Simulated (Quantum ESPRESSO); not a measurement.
# Bands by layer and vacuum level of monolayer SnO, part 6 of 10

Wanted: the bands by layer, the work function or ionisation potential, and valence spectra of monolayer SnO.

Quantum ESPRESSO 7.5; DFT, PBE, plane waves, ultrasoft GBRV pseudopotentials, scalar-relativistic (the session's first sound run).

So far. Step 2 (The crystal that the slab is cut from: self-consistent …): The run ends at a pressure of 4.91 GPa, with forces up to 0.55 eV/Å.

## Step 8: Projected DOS and spectra

projwfc.x splits the states by atom and shell, which the spectra need, since each shell has its own cross section.

Contents of projwfc.in:

```
&projwfc
  prefix = 'pes'
  outdir = './tmp'
  filpdos = 'pes'
  ngauss = 0
  degauss = 0.00882
  DeltaE = 0.05
  Emin = -30.43
  Emax = 11.57
/
```

Run with:

```sh
> OMP_NUM_THREADS=1 mpirun -n 8 projwfc.x -in projwfc.in > projwfc.out
```

Output:

```text
[banner, memory and clock lines left out]
Program PROJWFC v.7.5 starts

          URL

     ./tmp/pes.save/

     IMPORTANT: XC functional enforced from input :
     Exchange-correlation= PBE
                           (   1   4   3   4   0   0   0)
     Any further DFT definition will be discarded
     Please, verify this is what you really want

     negative rho (up, down):  2.075E-04 0.000E+00

     Gaussian broadening (read from input): ngauss,degauss=   0    0.008820

     Calling projwave ....
     one sub-group per band group will be used

     linear algebra parallelized on   4 procs

  Problem Sizes
  natomwfc =           26
  nx       =           13
  nbnd     =           28
  nkstot   =           15
  npwx     =          948
  nkb      =           62

     Atomic states used for projection
     (read from pseudopotential files):

     state #   1: atom   1 (Sn ), wfc  1 (l=2 m= 1)
     state #   2: atom   1 (Sn ), wfc  1 (l=2 m= 2)
     state #   3: atom   1 (Sn ), wfc  1 (l=2 m= 3)
     state #   4: atom   1 (Sn ), wfc  1 (l=2 m= 4)
     state #   5: atom   1 (Sn ), wfc  1 (l=2 m= 5)
     state #   6: atom   1 (Sn ), wfc  2 (l=0 m= 1)
     state #   7: atom   1 (Sn ), wfc  3 (l=1 m= 1)
     state #   8: atom   1 (Sn ), wfc  3 (l=1 m= 2)
     state #   9: atom   1 (Sn ), wfc  3 (l=1 m= 3)
     state #  10: atom   2 (O  ), wfc  1 (l=0 m= 1)
     state #  11: atom   2 (O  ), wfc  2 (l=1 m= 1)
     state #  12: atom   2 (O  ), wfc  2 (l=1 m= 2)
     state #  13: atom   2 (O  ), wfc  2 (l=1 m= 3)
     state #  14: atom   3 (O  ), wfc  1 (l=0 m= 1)
     state #  15: atom   3 (O  ), wfc  2 (l=1 m= 1)
     state #  16: atom   3 (O  ), wfc  2 (l=1 m= 2)
     state #  17: atom   3 (O  ), wfc  2 (l=1 m= 3)
     state #  18: atom   4 (Sn ), wfc  1 (l=2 m= 1)
     state #  19: atom   4 (Sn ), wfc  1 (l=2 m= 2)
     state #  20: atom   4 (Sn ), wfc  1 (l=2 m= 3)
     state #  21: atom   4 (Sn ), wfc  1 (l=2 m= 4)
     state #  22: atom   4 (Sn ), wfc  1 (l=2 m= 5)
     state #  23: atom   4 (Sn ), wfc  2 (l=0 m= 1)
     state #  24: atom   4 (Sn ), wfc  3 (l=1 m= 1)
     state #  25: atom   4 (Sn ), wfc  3 (l=1 m= 2)
     state #  26: atom   4 (Sn ), wfc  3 (l=1 m= 3)

 k =   0.0000000000  0.0000000000  0.0000000000
==== e(   1) =   -22.01620 eV ====
     psi = 0.451*[#   4]+0.451*[#  21]+0.049*[#  10]+0.049*[#  14]
    |psi|^2 = 1.000
==== e(   2) =   -21.66540 eV ====
     psi = 0.496*[#   4]+0.496*[#  21]+0.004*[#  11]+0.004*[#  15]
    |psi|^2 = 1.000
==== e(   3) =   -21.62158 eV ====
     psi = 0.248*[#   2]+0.248*[#   3]+0.248*[#  19]+0.248*[#  20]+0.002*[#  12]
          +0.002*[#  13]+0.002*[#  16]+0.002*[#  17]
    |psi|^2 = 1.000
==== e(   4) =   -21.62158 eV ====
     psi = 0.248*[#   2]+0.248*[#   3]+0.248*[#  19]+0.248*[#  20]+0.002*[#  12]
          +0.002*[#  13]+0.002*[#  16]+0.002*[#  17]
    |psi|^2 = 1.000
==== e(   5) =   -21.61174 eV ====
     psi = 0.500*[#   5]+0.500*[#  22]
    |psi|^2 = 1.000
==== e(   6) =   -21.58031 eV ====
     psi = 0.500*[#   5]+0.500*[#  22]
    |psi|^2 = 1.000
==== e(   7) =   -21.57725 eV ====
     psi = 0.498*[#   1]+0.498*[#  18]+0.002*[#  11]+0.002*[#  15]
    |psi|^2 = 1.000
==== e(   8) =   -21.54704 eV ====
     psi = 0.494*[#   1]+0.494*[#  18]+0.004*[#  10]+0.004*[#  14]
    |psi|^2 = 1.000
==== e(   9) =   -21.54059 eV ====
     psi = 0.249*[#   2]+0.249*[#   3]+0.249*[#  19]+0.249*[#  20]
    |psi|^2 = 1.000
==== e(  10) =   -21.54059 eV ====
     psi = 0.249*[#   2]+0.249*[#   3]+0.249*[#  19]+0.249*[#  20]
    |psi|^2 = 1.000
==== e(  11) =   -20.06243 eV ====
     psi = 0.360*[#  10]+0.360*[#  14]+0.077*[#   6]+0.077*[#  23]+0.056*[#   7]
          +0.056*[#  24]+0.006*[#   1]+0.006*[#  18]
    |psi|^2 = 0.998
==== e(  12) =   -17.54586 eV ====
     psi = 0.450*[#  10]+0.450*[#  14]+0.049*[#   4]+0.049*[#  21]
    |psi|^2 = 0.997
==== e(  13) =    -8.35464 eV ====
     psi = 0.270*[#   6]+0.270*[#  23]+0.210*[#  11]+0.210*[#  15]+0.018*[#   7]
          +0.018*[#  24]+0.001*[#   1]+0.001*[#  18]
    |psi|^2 = 0.997
==== e(  14) =    -6.08274 eV ====
     psi = 0.196*[#  12]+0.196*[#  13]+0.196*[#  16]+0.196*[#  17]+0.051*[#   8]
          +0.051*[#   9]+0.051*[#  25]+0.051*[#  26]+0.002*[#   2]+0.002*[#   3]
          +0.002*[#  19]+0.002*[#  20]
    |psi|^2 = 0.996
==== e(  15) =    -6.08274 eV ====
     psi = 0.196*[#  12]+0.196*[#  13]+0.196*[#  16]+0.196*[#  17]+0.051*[#   8]
          +0.051*[#   9]+0.051*[#  25]+0.051*[#  26]+0.002*[#   2]+0.002*[#   3]
          +0.002*[#  19]+0.002*[#  20]
    |psi|^2 = 0.996
==== e(  16) =    -5.15129 eV ====
     psi = 0.408*[#   6]+0.408*[#  23]+0.045*[#  10]+0.045*[#  14]+0.044*[#   7]
          +0.044*[#  24]
    |psi|^2 = 0.992
[...]
psi = 0.489*[#  11]+0.489*[#  15]+0.004*[#   4]+0.004*[#  21]
[...]
psi = 0.233*[#  12]+0.233*[#  13]+0.233*[#  16]+0.233*[#  17]+0.014*[#   8]
          +0.014*[#   9]+0.014*[#  25]+0.014*[#  26]
[...]
psi = 0.233*[#  12]+0.233*[#  13]+0.233*[#  16]+0.233*[#  17]+0.014*[#   8]
          +0.014*[#   9]+0.014*[#  25]+0.014*[#  26]
[...]
psi = 0.223*[#  11]+0.223*[#  15]+0.155*[#   7]+0.155*[#  24]+0.103*[#   6]
          +0.103*[#  23]
[...]
psi = 0.336*[#   7]+0.336*[#  24]+0.077*[#  10]+0.077*[#  14]+0.012*[#   6]
          +0.012*[#  23]
[...]
psi = 0.287*[#   7]+0.287*[#  24]+0.113*[#   6]+0.113*[#  23]+0.045*[#  11]
          +0.045*[#  15]
[...]
psi = 0.024*[#   7]+0.024*[#  24]+0.005*[#  10]+0.005*[#  14]
[...]
psi = 0.013*[#   7]+0.013*[#  24]
[...]
psi = 0.228*[#   8]+0.228*[#   9]+0.228*[#  25]+0.228*[#  26]+0.012*[#  12]
          +0.012*[#  13]+0.012*[#  16]+0.012*[#  17]
[...]
psi = 0.228*[#   8]+0.228*[#   9]+0.228*[#  25]+0.228*[#  26]+0.012*[#  12]
          +0.012*[#  13]+0.012*[#  16]+0.012*[#  17]
[...]
psi = 0.025*[#   7]+0.025*[#  24]+0.005*[#  10]+0.005*[#  14]
[...]
psi = 0.004*[#  11]+0.004*[#  15]+0.002*[#   6]+0.002*[#  23]
[...]
k =   0.0000000000  0.1250000000  0.0000000000
[...]
psi = 0.428*[#   4]+0.428*[#  21]+0.049*[#  10]+0.049*[#  14]+0.011*[#   2]
          +0.011*[#   3]+0.011*[#  19]+0.011*[#  20]
[...]
psi = 0.480*[#   4]+0.480*[#  21]+0.005*[#   2]+0.005*[#   3]+0.005*[#  19]
          +0.005*[#  20]+0.004*[#   1]+0.004*[#  18]+0.003*[#  11]+0.003*[#  15]
          +0.001*[#  10]+0.001*[#  14]
[...]
k =   0.0000000000  0.3750000000  0.0000000000
[...]
+0.001*[#  10]+0.001*[#  14]
[...]
psi = 0.472*[#   1]+0.472*[#  18]+0.028*[#   4]+0.028*[#  21]
[...]
+0.001*[#  19]+0.001*[#  20]
[...]
+0.003*[#   8]+0.003*[#   9]+0.003*[#  25]+0.003*[#  26]
[...]
+0.018*[#   8]+0.018*[#   9]+0.018*[#  25]+0.018*[#  26]
[...]
k =   0.0000000000 -0.5000000000  0.0000000000
[...]
+0.001*[#   8]+0.001*[#   9]+0.001*[#  25]+0.001*[#  26]
[...]
+0.001*[#   8]+0.001*[#   9]+0.001*[#  25]+0.001*[#  26]
[...]
k =   0.1250000000  0.1250000000  0.0000000000
[...]
psi = 0.496*[#   4]+0.496*[#  21]+0.003*[#  11]+0.003*[#  15]
[...]
+0.002*[#   6]+0.002*[#   7]+0.002*[#  23]+0.002*[#  24]
[...]
psi = 0.249*[#   2]+0.249*[#   3]+0.249*[#  19]+0.249*[#  20]
[...]
psi = 0.024*[#   7]+0.024*[#  24]+0.002*[#   6]+0.002*[#  23]
[...]
k =   0.1250000000  0.2500000000  0.0000000000
[...]
k =   0.1250000000  0.3750000000  0.0000000000
[...]
k =   0.1250000000 -0.5000000000  0.0000000000
[...]
k =   0.2500000000  0.2500000000  0.0000000000
[...]
k =   0.2500000000  0.3750000000  0.0000000000
[...]
k =   0.2500000000 -0.5000000000  0.0000000000
[...]
k =   0.3750000000  0.3750000000  0.0000000000
[...]
psi = 0.486*[#   5]+0.486*[#  22]+0.012*[#   1]+0.012*[#  18]
[...]
psi = 0.496*[#   4]+0.496*[#  21]
[...]
psi = 0.487*[#   1]+0.487*[#  18]+0.012*[#   5]+0.012*[#  22]
[...]
+0.001*[#   4]+0.001*[#  21]
[...]
+0.007*[#  25]+0.007*[#  26]
[...]
k =   0.3750000000 -0.5000000000  0.0000000000
[...]
+0.004*[#  25]+0.004*[#  26]
[...]
+0.004*[#  25]+0.004*[#  26]
[...]
+0.011*[#  22]+0.010*[#   1]+0.010*[#  18]
[...]
+0.011*[#  22]+0.010*[#   1]+0.010*[#  18]
[...]
+0.003*[#  11]+0.003*[#  15]
[...]
+0.003*[#  11]+0.003*[#  15]
[...]
+0.002*[#  24]+0.002*[#   4]+0.002*[#  21]
[...]
+0.002*[#  24]+0.002*[#   4]+0.002*[#  21]
[...]
+0.002*[#   8]+0.002*[#   9]+0.002*[#  25]+0.002*[#  26]
[...]
+0.002*[#   8]+0.002*[#   9]+0.002*[#  25]+0.002*[#  26]
[...]
+0.005*[#  11]+0.005*[#  15]+0.004*[#   6]+0.004*[#  23]
[...]
+0.005*[#  11]+0.005*[#  15]+0.004*[#   6]+0.004*[#  23]
[...]
+0.003*[#   6]+0.003*[#  23]
[...]
+0.003*[#   6]+0.003*[#  23]
[...]
+0.003*[#   8]+0.003*[#   9]+0.003*[#  25]+0.003*[#  26]
[...]
+0.003*[#   8]+0.003*[#   9]+0.003*[#  25]+0.003*[#  26]
[...]
+0.029*[#  13]+0.029*[#  16]+0.029*[#  17]+0.008*[#  11]+0.008*[#  15]
          +0.008*[#   8]+0.008*[#   9]+0.008*[#  25]+0.008*[#  26]
[...]
+0.029*[#  13]+0.029*[#  16]+0.029*[#  17]+0.008*[#  11]+0.008*[#  15]
          +0.008*[#   8]+0.008*[#   9]+0.008*[#  25]+0.008*[#  26]
[...]
k =  -0.5000000000 -0.5000000000  0.0000000000
[...]
+0.050*[#  14]+0.004*[#   8]+0.004*[#   9]+0.004*[#  25]+0.004*[#  26]

[...]
+0.050*[#  14]+0.004*[#   8]+0.004*[#   9]+0.004*[#  25]+0.004*[#  26]

[...]
psi = 0.482*[#   5]+0.482*[#  22]+0.016*[#   1]+0.016*[#  18]
[...]
psi = 0.482*[#   5]+0.482*[#  22]+0.016*[#   1]+0.016*[#  18]
[...]
psi = 0.498*[#   4]+0.498*[#  21]
[...]
psi = 0.498*[#   4]+0.498*[#  21]
[...]
psi = 0.250*[#   2]+0.250*[#   3]+0.250*[#  19]+0.250*[#  20]
[...]
psi = 0.250*[#   2]+0.250*[#   3]+0.250*[#  19]+0.250*[#  20]
[...]
psi = 0.483*[#   1]+0.483*[#  18]+0.017*[#   5]+0.017*[#  22]
[...]
psi = 0.483*[#   1]+0.483*[#  18]+0.017*[#   5]+0.017*[#  22]
[...]
+0.035*[#  26]+0.029*[#   2]+0.029*[#   3]+0.029*[#  19]+0.029*[#  20]

[...]
+0.035*[#  26]+0.029*[#   2]+0.029*[#   3]+0.029*[#  19]+0.029*[#  20]

[...]
+0.138*[#  17]+0.024*[#   7]+0.024*[#  24]+0.001*[#   5]+0.001*[#  22]

[...]
+0.138*[#  17]+0.024*[#   7]+0.024*[#  24]+0.001*[#   5]+0.001*[#  22]

[...]
+0.065*[#  26]
[...]
+0.065*[#  26]
[...]
+0.002*[#  21]
[...]
+0.002*[#  21]
[...]
psi = 0.245*[#   6]+0.245*[#  23]+0.163*[#   7]+0.163*[#  24]+0.044*[#  12]
          +0.044*[#  13]+0.044*[#  16]+0.044*[#  17]
[...]
psi = 0.245*[#   6]+0.245*[#  23]+0.163*[#   7]+0.163*[#  24]+0.044*[#  12]
          +0.044*[#  13]+0.044*[#  16]+0.044*[#  17]
[...]
==== e(  21) =     1.67753 eV ====
     psi = 0.200*[#   8]+0.200*[#   9]+0.200*[#  25]+0.200*[#  26]+0.069*[#  10]
          +0.069*[#  14]
    |psi|^2 = 0.937
==== e(  22) =     1.67753 eV ====
     psi = 0.200*[#   8]+0.200*[#   9]+0.200*[#  25]+0.200*[#  26]+0.069*[#  10]
          +0.069*[#  14]
    |psi|^2 = 0.937
==== e(  23) =     3.78436 eV ====
     psi = 0.164*[#   8]+0.164*[#   9]+0.164*[#  25]+0.164*[#  26]+0.107*[#  11]
          +0.107*[#  15]
    |psi|^2 = 0.872
==== e(  24) =     3.78436 eV ====
     psi = 0.164*[#   8]+0.164*[#   9]+0.164*[#  25]+0.164*[#  26]+0.107*[#  11]
          +0.107*[#  15]
    |psi|^2 = 0.872
==== e(  25) =     5.13106 eV ====
     psi = 0.008*[#   7]+0.008*[#  24]
    |psi|^2 = 0.016
==== e(  26) =     5.13106 eV ====
     psi = 0.008*[#   7]+0.008*[#  24]
    |psi|^2 = 0.016
==== e(  27) =     6.10251 eV ====
     psi = 0.257*[#   7]+0.257*[#  24]+0.054*[#  12]+0.054*[#  13]+0.054*[#  16]
          +0.054*[#  17]+0.049*[#   6]+0.049*[#  23]
    |psi|^2 = 0.825
==== e(  28) =     6.10251 eV ====
     psi = 0.257*[#   7]+0.257*[#  24]+0.054*[#  12]+0.054*[#  13]+0.054*[#  16]
          +0.054*[#  17]+0.049*[#   6]+0.049*[#  23]
    |psi|^2 = 0.825

Lowdin Charges:

     Atom #   1: total charge =  13.2123, s =  1.6992,
     Atom #   1: total charge =  13.2123, p =  1.5171, pz=  0.7110, px=  0.4031, py=  0.4031,
     Atom #   1: total charge =  13.2123, d =  9.9960, dz2=  1.9998, dxz=  1.9986, dyz=  1.9986, dx2-y2=  1.9993, dxy=  1.9998,
     Atom #   2: total charge =   6.7232, s =  1.7912,
     Atom #   2: total charge =   6.7232, p =  4.9320, pz=  1.6412, px=  1.6454, py=  1.6454,
     Atom #   2: total charge =   6.7232, d =  0.0000, dz2=  0.0000, dxz=  0.0000, dyz=  0.0000, dx2-y2=  0.0000, dxy=  0.0000,
     Atom #   3: total charge =   6.7232, s =  1.7912,
     Atom #   3: total charge =   6.7232, p =  4.9320, pz=  1.6412, px=  1.6454, py=  1.6454,
     Atom #   3: total charge =   6.7232, d =  0.0000, dz2=  0.0000, dxz=  0.0000, dyz=  0.0000, dx2-y2=  0.0000, dxy=  0.0000,
     Atom #   4: total charge =  13.2123, s =  1.6992,
     Atom #   4: total charge =  13.2123, p =  1.5171, pz=  0.7110, px=  0.4031, py=  0.4031,
     Atom #   4: total charge =  13.2123, d =  9.9960, dz2=  1.9998, dxz=  1.9986, dyz=  1.9986, dx2-y2=  1.9993, dxy=  1.9998,
     Spilling Parameter:   0.0032
```

Wall time 0.92 s (8 MPI ranks of Arm Neoverse V2, shared host); 6.5 s of CPU time.

Numbers from this step:

| Item | Value |
| --- | --- |
| gap from the DOS mesh | 3.051 eV |
| share of occupied states in no projected shell | 0.003 of the occupied states in the window |

The DOS has structure finer than the step of the table below, so its rows give means over 1 eV, whole bins alone (the curve runs from -20.9 to 6.40 eV). Peaks (eV: height): total -20.1: 62.4; O 2p -4.5: 2.7, -3.9: 2.41, -1.8: 2.61, -1.5: 2.56; Sn 5s -6.8: 2.14, -1.0: 0.898, -0.6: 1.31, -0.1: 1.25; Sn 5p 3.2: 3.75, 3.8: 2.17, 5.3: 3.33, 5.6: 3.41; O 2s -20.5: 1.22, -17.1: 2.23, -16.8: 2.47, -16.4: 1.59.

DOS against E, zero at the valence-band maximum; means over each step; values in states/eV/cell:

```csv
E (eV),total,O 2p,Sn 5s,Sn 5p,O 2s,Sn 4d
-20,18.6,0.0447,0.0100,0.0304,0.216,18.3
-19,0.0922,1.5e-4,0.0130,0.0108,0.0652,0.00297
-18,1.12,0.00679,0.0981,0.143,0.777,0.0980
-17,2.15,0.00890,0.0412,0.237,1.62,0.240
-16,0.630,0.00110,0.00125,0.0234,0.537,0.0651
-15,0,0,0,0,0,0
-14,0,0,0,0,0,0
-13,0,0,0,0,0,0
-12,0,0,0,0,0,0
-11,0,0,0,0,0,0
-10,0,0,0,0,0,0
-9,0,0,0,0,0,0
-8,0.0233,0.0128,0.00924,0.00109,1.5e-5,0
-7,2.09,1.04,0.985,0.0409,0.0200,0.00409
-6,1.01,0.479,0.463,0.00842,0.0519,0.00141
-5,1.64,1.01,0.286,0.285,0.0498,0.00700
-4,2.73,1.83,0.264,0.554,0.0523,0.00982
-3,1.90,1.57,0.00780,0.276,0.0219,0.00874
-2,2.25,1.79,0.126,0.278,0.0215,0.00754
-1,2.58,1.41,0.563,0.573,0.00795,0.00381
0,1.79,0.665,0.531,0.560,8.7e-4,7.4e-4
1,0,0,0,0,0,0
2,0,0,0,0,0,0
3,1.90,0.186,0.0675,1.29,0.140,0.00113
4,2.21,0.286,0.140,1.31,0.109,0.00144
5,2.78,0.367,0.103,1.52,0.0603,0.00138
```

Simulated valence spectra by photon energy, shown to 13 eV, since a deeper line would dwarf them at some energies; the 100 % can be that line's tail at the edge; this run's widths, added to any smearing of the DOS itself: Gaussian 0.3 eV, Lorentzian 0.2 eV plus 0.03 an eV of depth. Table of intensity by binding energy, zero at the valence-band maximum; values in % of the maximum within 13 eV:

```
binding energy (eV)  21.2 eV  60 eV  400 eV  1486.7 eV  9251.7 eV
               -1.0     2.76   3.83    5.50       5.88       3.36
               -0.5     7.28   7.99    11.5       12.8       9.91
                0.0     53.4   49.4    73.4       88.3       83.1
                0.5     46.6   43.0    73.2       96.2       94.1
                1.0     72.6   70.9    83.3       77.0       66.4
                1.5     99.9   99.9    95.9       61.2       41.7
                2.0     82.9   84.2    77.1       41.9       22.3
                2.5     78.4   80.5    71.3       33.9       12.6
                3.0     73.0   74.5    67.8       35.1       13.6
                3.5     81.3   82.0    79.1       47.8       24.4
                4.0     92.4   93.1    99.6       72.0       46.7
                4.5     86.1   87.4    95.5       70.9       45.9
                5.0     44.7   47.6    58.3       48.7       35.2
                5.5     24.3   28.9    45.0       44.6       39.0
                6.0     24.5   29.5    46.2       48.0       45.0
                6.5     39.0   45.2    69.2       75.1       77.2
                7.0     45.4   51.9    75.9       83.0       87.0
                7.5     18.1   22.6    32.4       34.4       30.9
                8.0     4.97   9.00    14.0       15.2       8.92
                8.5     2.45   6.67    11.0       12.1       4.78
                9.0     1.57   6.12    10.4       11.6       3.44
                9.5     1.13   6.09    10.6       11.9       2.87
               10.0    0.870   6.32    11.2       12.6       2.63
               10.5    0.696   6.73    12.1       13.6       2.55
               11.0    0.573   7.30    13.3       15.0       2.59
               11.5        -   8.03    14.8       16.7       2.73
               12.0        -   8.96    16.7       18.8       2.95
               12.5        -   10.1    19.0       21.4       3.27
```

(Part 6 of 10 ends here.)

[Logs are printed without paths, hosts, clocks, repeated set-up lines and the standing remarks that a program may print on its own settings, such as how far it seeks lower states.]

[Hosts, paths, dates, database ids (printed as entryN), source tags and the programs' standing remarks are cut or masked in the printed files.]

[Maps of the electrostatic potential energy from the unnamed code leave out the sawtooth potential of an applied field or a dipole correction, so their vacuum need not be flat; work functions include it.]
